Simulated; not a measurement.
## From PBE to G0W0: ZrBrN (layers cut from the bulk crystal)

Wanted: the gap of ZrBrN (layers cut from the bulk crystal) with a many-body correction, and the time that it takes.

Main program and level: unnamed code; PBE, then G0W0 on it, plane waves, PAW.

Report form: the programs' logs are mostly left out.

## 1. The starting structure

The cell holds 6 atoms: 2 Br, 2 Zr and 2 N. Its edges and angles: a = 3.654 Å, b = 3.654 Å, c = 40.300 Å, α = 90.0°, β = 90.0°, γ = 120.0°. It derives from ZrBrN. Vacuum lies along c.

The start is a generated structure, not a measured one. At the settings of the band run the largest force is still 0.12 eV/Å. The default PAW set here is soft_2. Its files were made with PBE. The Coulomb interaction is cut off across the vacuum.

## 2. Relaxing the structure

The structure is relaxed first.

This step: DFT, PBE-D3(BJ), plane waves, PAW.

Input file input.yaml:

```yaml
crystal:
  lattice:
    - [3.6541220037, 0.0, 0.0]
    - [-1.827061002, 3.1645624838, 0.0]
    - [0.0, 0.0, 40.3]
  atoms:
    - { symbol: Br, position: [0.60763019, 0.39236981, 0.4186702427] }
    - { symbol: Zr, position: [0.94096353, 0.05903647, 0.4677814629] }
    - { symbol: "N", position: [0.27429686, 0.72570314, 0.478549648] }
    - { symbol: "N", position: [0.94096353, 0.05903647, 0.521450352] }
    - { symbol: Zr, position: [0.27429686, 0.72570314, 0.5322185371] }
    - { symbol: Br, position: [0.60763019, 0.39236981, 0.5813297573] }
  periodic: [true, true, false]
kpoints:
  mp_grid: { grid: [6, 6, 1] }
hamiltonian:
  xc: pbe
  dispersion: d3bj
scf:
  occupations: { method: fermi_dirac, width: 0.02 }
relax:
  f_tol: 0.01
  max_steps: 100
  cell: {}
output:
  write_density: true
  write_potential: true
  elf: true
  volumetric_format: npy
```

Run with:

```bash
> dft run input.yaml --threads 4 --pin off --max-ram 17510MiB --backend cpu --events-out ev --progress --plain --runs-dir out
```

It took 14 s on 4 threads of Arm Neoverse V1, shared host; peak memory 0.86 GiB; 51 s of CPU time.

The steps of the relaxation:

```csv
step,energy less that of the first step (eV),largest force component (eV/Å),volume (Å³)
1,0.0000,0.1231,466.02
2,-0.0057,0.1026,461.90
3,-0.0064,0.0576,461.25
4,-0.0066,0.0227,461.10
5,-0.0066,0.0023,461.12
6*,-0.0055,0.0023,461.12
```

Relaxation steps marked * repeat the geometry before them on a plane-wave basis chosen anew for their cell, so energy and pressure can jump there.

Forces are held to the 12 operations that the run works with; a distortion that breaks them can't arise in this run.

| cell as run | before | after | change |
| --- | --- | --- | --- |
| a (Å) | 3.654 | 3.635 | -0.5 % |
| b (Å) | 3.654 | 3.635 | -0.5 % |

The relaxed structure:

```xyz
6
Lattice="3.6349 0.0000 0.0000 -1.8174 3.1479 0.0000 0.0000 0.0000 40.3000" Properties=species:S:1:pos:R:3
Br    1.4956    1.2351   16.8665
Zr    3.3130    0.1858   18.8506
N    -0.3219    2.2844   19.2831
N     3.3130    0.1858   21.0169
Zr   -0.3219    2.2844   21.4494
Br    1.4956    1.2351   23.4335
```

## 3. Bands along the symmetry lines

Levels along a band path and on the mesh show where this functional puts the band edges.

This step: DFT, PBE, plane waves, PAW.

The cell differs from the one that the last finished run ended in (c 40.300 → 36.300 Å).

Input file input.yaml:

```yaml
crystal:
  lattice:
    - [3.6348908642, 1.0e-10, 0.0]
    - [-1.8174454322, 3.1479078283, 0.0]
    - [0.0, 0.0, 36.3]
  atoms:
    - { symbol: Br, position: [0.6076301933, 0.3923698067, 0.4095455104] }
    - { symbol: Zr, position: [0.9409635267, 0.0590364733, 0.4642049077] }
    - { symbol: "N", position: [0.27429686, 0.72570314, 0.4761187423] }
    - { symbol: "N", position: [0.9409635267, 0.0590364733, 0.5238812577] }
    - { symbol: Zr, position: [0.27429686, 0.72570314, 0.5357950923] }
    - { symbol: Br, position: [0.6076301933, 0.3923698067, 0.5904544896] }
  periodic: [true, true, false]
kpoints:
  mp_grid: { grid: [6, 6, 1] }
  band_path:
    path:
      - [0, 0, 0]
      - [0.5, 0, 0]
      - [0.3333333333333, 0.3333333333333, 0]
      - [0, 0, 0]
    npoints: 10
hamiltonian:
  xc: pbe
scf:
  occupations: { method: fermi_dirac, width: 0.02 }
  n_extra_bands: 6
output:
  eigenvalues: true
  forces: true
  stress: true
  write_density: true
  write_potential: true
  elf: true
  volumetric_format: npy
```

Elapsed: 5.1 s, on 4 threads; peak memory 0.79 GiB.

Numbers from this step:

| Quantity | Value |
| --- | --- |
| filled bands | 24 |
| gap | 1.660 eV |
| valence top at | k = (0.033, 0.033, 0.000) |
| conduction bottom at | K |
| least direct gap | 2.049 eV |
| cell height | 36.3 Å |
| thickness between outer atoms | 6.567 Å |
| ionisation potential (top face) | 6.269 eV |
| electron affinity (top face) | 4.609 eV |

Over mesh and path the gap is 1.660 eV, from k = (0.033, 0.033, 0.000) to k = (0.333, 0.333, 0.000). The least direct gap found is 2.049 eV, at k = (0.333, 0.333, 0.000). On the 6×6×1 mesh alone the same run gives 1.694 eV, so that mesh misses an edge of PBE: 1.694 − 1.660 = +0.034 eV. The program's warnings for this run: xc potential rough in thin density.

The electronic bands at the labelled points (eV, zero at the top of the highest nominally filled band):

```csv
point,band 21,band 22,band 23,band 24,band 25,band 26,band 27,band 28
Γ,-0.62,-0.51,-0.51,-0.03,2.69,2.69,3.37,3.74
halfway,-1.68,-1.25,-0.93,-0.43,3.02,3.21,3.78,4.09
M,-1.54,-1.22,-0.99,-0.85,3.15,3.34,3.73,4.41
halfway,-1.89,-1.43,-1.02,-0.62,2.14,3.20,4.21,4.31
K,-2.22,-1.48,-1.48,-0.39,1.66,2.77,4.41,4.41
halfway,-1.68,-1.48,-1.18,-0.46,2.89,3.50,3.94,3.97
Γ,-0.62,-0.51,-0.51,-0.03,2.69,2.69,3.37,3.74
```

Valence density in the ca plane at fractional y = 0.059, with atoms of Zr and N within 0.2 Å of it. It is the smooth field of the valence electrons, not physical close to the nuclei.

Ten steps, logarithmic in the rise over the least value, from '0' (0.0 e/Å³) to '9' (3.9 e/Å³), each cell a mean:
```
00000000000000011237999976899853111100000000
00000000000000122235899865788743222110000000
00000000000001233334577544566543333321000000
00000000000012344443344433344433444432100000
00000000000012355543344443334544455542100000
00000000000012345543344443334444455542100000
00000000000001234433455433445433344432000000
00000000000001123334788644677642222211000000
00000000000000112236999966899753111110000000
```
Columns run along c (16.0 Å, from fractional 0.25 to 0.69 of the cell), rows up along a (3.6 Å). Atoms in or near the plane, at fractional coordinates: Zr at (0.46, 0.94), N at (0.52, 0.94).

ELF in the ca plane at fractional y = 0.059, with atoms of Zr and N within 0.2 Å of it. It is the smooth field of the valence electrons, not physical close to the nuclei.

Ten even steps from '0' (0.00) to '9' (0.85), each cell a mean:
```
00000000000000000000005952875952884000000000
00000000000000000011112788843888973001110000
00000000000000001355531255312577631145543100
00000000000000024788873112332122111478886410
00000000000000136899984125763101211599997521
00000000000000135899973124653101211589997520
00000000000000013578762112221233211367875210
00000000000000000234321478622689851123321000
00000000000000000000003876854876983000000000
```
Columns run along c (16.0 Å, from fractional 0.22 to 0.66 of the cell), rows up along a (3.6 Å). Atoms in or near the plane, at fractional coordinates: Zr at (0.46, 0.94), N at (0.52, 0.94).

## 4. The quasiparticle correction

G0W0 replaces the xc potential by a self-energy built once from the orbitals of the start. Levels are corrected in the window of bands that the input names, at points of the mesh.

This step: G0W0 on PBE, plane waves, PAW.

input.yaml, the sections that differ from step 3:

```yaml
kpoints:
  mp_grid: { grid: [6, 6, 1] }
scf:
  occupations: { method: fixed }
  convergence: { dr2_threshold: 1.0e-10 }
gw:
  n_empty_bands: 284
  ecut_chi: 45.0
  qp_bands: [v2, c2]
  qp_kpoints: band_edges
  screening: { model: contour_deformation }
# crystal, hamiltonian: as in step 3
# output: removed
```

Run time: 92 s. Hardware: 4 threads; peak memory 1.9 GiB.

Numbers from this step:

```
bands summed                                    : 308
plane waves in the screening matrix             : 237
q-points in the mesh                            : 36
G0W0 gap over the corrected points              : 2.891 eV
k of the valence top                            : 0, 0, 0
k of the conduction bottom                      : 0.3333, 0.3333, 0
starting gap on the mesh                        : 1.694 eV
Z at the valence top                            : 0.7664
Z at the conduction bottom                      : 0.7896
least direct G0W0 gap over the corrected points : 3.110 eV
```

Over all 7 irreducible mesh points the G0W0 gap is 2.891 eV, from k = Γ to k = (0.333, 0.333, 0.000). The PBE gap of this run on the mesh is 1.694 eV. The two states that bound the G0W0 gap lie that far apart at the start, so the correction of the gap is 2.891 − 1.694 = +1.197 eV.

Labels follow the order of the start: v1 is the top filled band, c1 the lowest empty one; levels that stay degenerate share a row, the window can cut a multiplet, doubted levels are not marked in this list, bands outside the window were not corrected, and the list may be a part of the corrected levels. Levels before and after the correction, in eV, zero at the valence-band top of each column:

```csv
,conduction bottom,valence top
Kohn-Sham,1.69,0.00
G0W0,2.89,0.00
```

```csv
,level,occupation,energy (eV)
Kohn-Sham,Γ v2,2,-0.472
Kohn-Sham,Γ v1,2,0.000
Kohn-Sham,Γ c1-c2,0,2.725
Kohn-Sham,(0.333 0.333 0) v2,2,-1.443
Kohn-Sham,(0.333 0.333 0) v1,2,-0.355
Kohn-Sham,(0.333 0.333 0) c1,0,1.694
Kohn-Sham,(0.333 0.333 0) c2,0,2.800
G0W0,Γ v2,2,-1.090
G0W0,Γ v1,2,0.000
G0W0,Γ c1-c2,0,4.046
G0W0,(0.333 0.333 0) v2,2,-1.692
G0W0,(0.333 0.333 0) v1,2,-0.219
G0W0,(0.333 0.333 0) c1,0,2.891
G0W0,(0.333 0.333 0) c2,0,4.049
```

The parts of the quasiparticle energy for the two states that bound the G0W0 gap, in eV on the run's own scale (QP = start + Σx + Σc − Vxc, with Σc at the quasiparticle energy):

```csv
edge,k,band,start,Σx,Σc,Vxc,Z,QP
valence top,Γ,24,−6.303,−20.169,2.726,−17.393,0.766,−6.352
conduction bottom,"(0.333, 0.333, 0.000)",25,−4.609,−11.309,−3.592,−16.049,0.790,−3.461
```

## 5. Spin-orbit coupling

This run has two-component orbitals with spin-orbit coupling.

This step: DFT, PBE with spin-orbit coupling, plane waves, PAW.

input.yaml, the sections that differ from step 4:

```yaml
kpoints:
  mp_grid: { grid: [6, 6, 1] }
  band_path:
    path:
      - [0.0, 0.0, 0.0]
      - [0.5, 0.0, 0.0]
      - [0.3333333333, 0.3333333333, 0.0]
      - [0.0333333333, 0.0333333333, 0.0]
    npoints: 1
scf:
  occupations: { method: fixed }
  n_extra_bands: 12
magnetization:
  noncollinear: true
  spin_orbit: true
output:
  eigenvalues: true
  forces: true
  stress: true
  write_density: true
  write_potential: true
  elf: true
  volumetric_format: npy
# crystal, hamiltonian: as in step 4
# gw: removed
```

Run time: 23 s. Hardware: 4 threads; peak memory 1.9 GiB; 92 s of CPU time.

Numbers from this step:

- gap: 1.640 eV
- valence top at: k = (0.033, 0.033, 0.000)
- conduction bottom at: K
- least direct gap: 2.048 eV
- cell height: 36.3 Å
- thickness between outer atoms: 6.567 Å
- ionisation potential (top face): 6.244 eV
- electron affinity (top face): 4.604 eV

Over mesh and listed points the gap is 1.640 eV, from k = (0.033, 0.033, 0.000) to k = (0.333, 0.333, 0.000). The least direct gap found is 2.048 eV, at k = (0.333, 0.333, 0.000). On the 6×6×1 mesh alone the same run gives 1.677 eV, so that mesh misses an edge of PBE+SOC: 1.677 − 1.640 = +0.037 eV. PBE+SOC against PBE: 1.640 − 1.660 = −0.020 eV, with the same mesh, set of files (read in its fully relativistic form for the spin-orbit run) and cutoff, and both edges at the same k points. The spin-orbit run sees mesh and listed points alone, so its gap is an upper bound: the coupling can move an edge off these points, and the change over the zone, its sign included where it is small, is not known.

## 6. The runs together

Each gap is the least one over the points named; times are wall times on shared hosts, not benchmarks. A G0W0 time includes the run's own self-consistent start. Runs with listed points see these and the mesh alone, so an edge that moves elsewhere is missed. Rows marked * are further runs, not shown as steps, whose inputs differ from the G0W0 step on the same start in the columns given; solver thresholds can differ too.

```
    level   mesh       files, cutoff  bands summed, screening                         points  gap (eV)            valence top      conduction bottom  least direct gap (eV)   time
      PBE  6×6×1  soft_2 PAW, 420 eV                        -                  mesh and path     1.660  (0.033, 0.033, 0.000)  (0.333, 0.333, 0.000)                  2.049  5.1 s
  PBE+SOC  6×6×1  soft_2 PAW, 420 eV                        -         mesh and listed points     1.640  (0.033, 0.033, 0.000)  (0.333, 0.333, 0.000)                  2.048   23 s
G0W0@PBE*  6×6×1  soft_2 PAW, 420 eV               141, 25 eV  all 7 irreducible mesh points     3.066                      Γ  (0.333, 0.333, 0.000)                  3.300   36 s
 G0W0@PBE  6×6×1  soft_2 PAW, 420 eV               308, 45 eV  all 7 irreducible mesh points     2.891                      Γ  (0.333, 0.333, 0.000)                  3.110   92 s
```

## 7. Summary of results

```yaml
pbe_gap_over_mesh_and_path: 1.660 eV, from k = (0.033, 0.033, 0.000) to k = (0.333, 0.333, 0.000)
g0w0_pbe_gap_over_all_7_irreducible_mesh_points: 2.891 eV, from k = Γ to k = (0.333, 0.333, 0.000)
pbe_soc_gap_over_mesh_and_listed_points: 1.640 eV
gw_settings: 6×6×1 mesh, 284 empty bands, screening to 45 eV
known_limits: finite bands, screening cutoff and k mesh; no spin-orbit coupling in G0W0; screening cutoff under 40 eV in some runs
```

**Reading.** Over all 7 irreducible mesh points the G0W0 gap is 2.891 eV, from k = Γ to k = (0.333, 0.333, 0.000). The PBE gap of this run on the mesh is 1.694 eV. The two states that bound the G0W0 gap lie that far apart at the start, so the correction of the gap is 2.891 − 1.694 = +1.197 eV. The valence state moves by −6.352 − (−6.303) = −0.049 eV and the conduction state by −3.461 − (−4.609) = +1.148 eV, on the run's own scale; with 141 bands the edge states move by +0.079 and +1.451 eV, so the split between the edges depends on the bands and cutoff. Over mesh and path, PBE puts the valence top at k = (0.033, 0.033, 0.000), where no G0W0 correction was computed. The G0W0 gap over the whole zone is therefore not known from this run; at its settings it can only be equal to or under the 2.891 eV found, and no correction is carried over from another point. For the start itself the gap is 1.660 eV over mesh and path and 1.694 eV on the mesh of the G0W0 run. From 141 bands and 25 eV to 308 bands and 45 eV the gap moves by 2.891 − 3.066 = −0.175 eV; bands and screening cutoff rise together, so their parts are not told apart. Two runs can't test a law of convergence, so the limit is not known. PBE+SOC against PBE: 1.640 − 1.660 = −0.020 eV, with the same mesh, set of files (read in its fully relativistic form for the spin-orbit run) and cutoff, and both edges at the same k points. The spin-orbit run sees mesh and listed points alone, so its gap is an upper bound: the coupling can move an edge off these points, and the change over the zone, its sign included where it is small, is not known. What spin-orbit coupling does to the G0W0 levels was not computed, so no sum with the G0W0 gap is formed. The G0W0 runs are scalar-relativistic. No pair of G0W0 runs that differ in the mesh alone is shown (6×6×1 is a supercell whose nearest images lie 22 Å apart), so the error from the mesh is not known here. G0W0 is shown with one set of atomic data (soft_2 PAW), so the error from the files is not known here. A screening cutoff under 40 eV is crude: G0W0@PBE with 141 bands at 25 eV.

[Paths, hosts, dates, memory and timing lines, banners, echoed tables and standing remarks are left out of the program output.]

[Logs are printed without paths, hosts, clocks, repeated set-up lines and the standing remarks that a program may print on its own settings, such as how far it seeks lower states.]

[Runs of the session that timed out or met a known fault of the program may be left out.]

[Cells called generated may have been cut or substituted from an entry of the Crystallography Open Database or the Materials Project.]

[Hosts, paths, dates, database ids (printed as entryN), source tags and the programs' standing remarks are cut or masked in the printed files.]
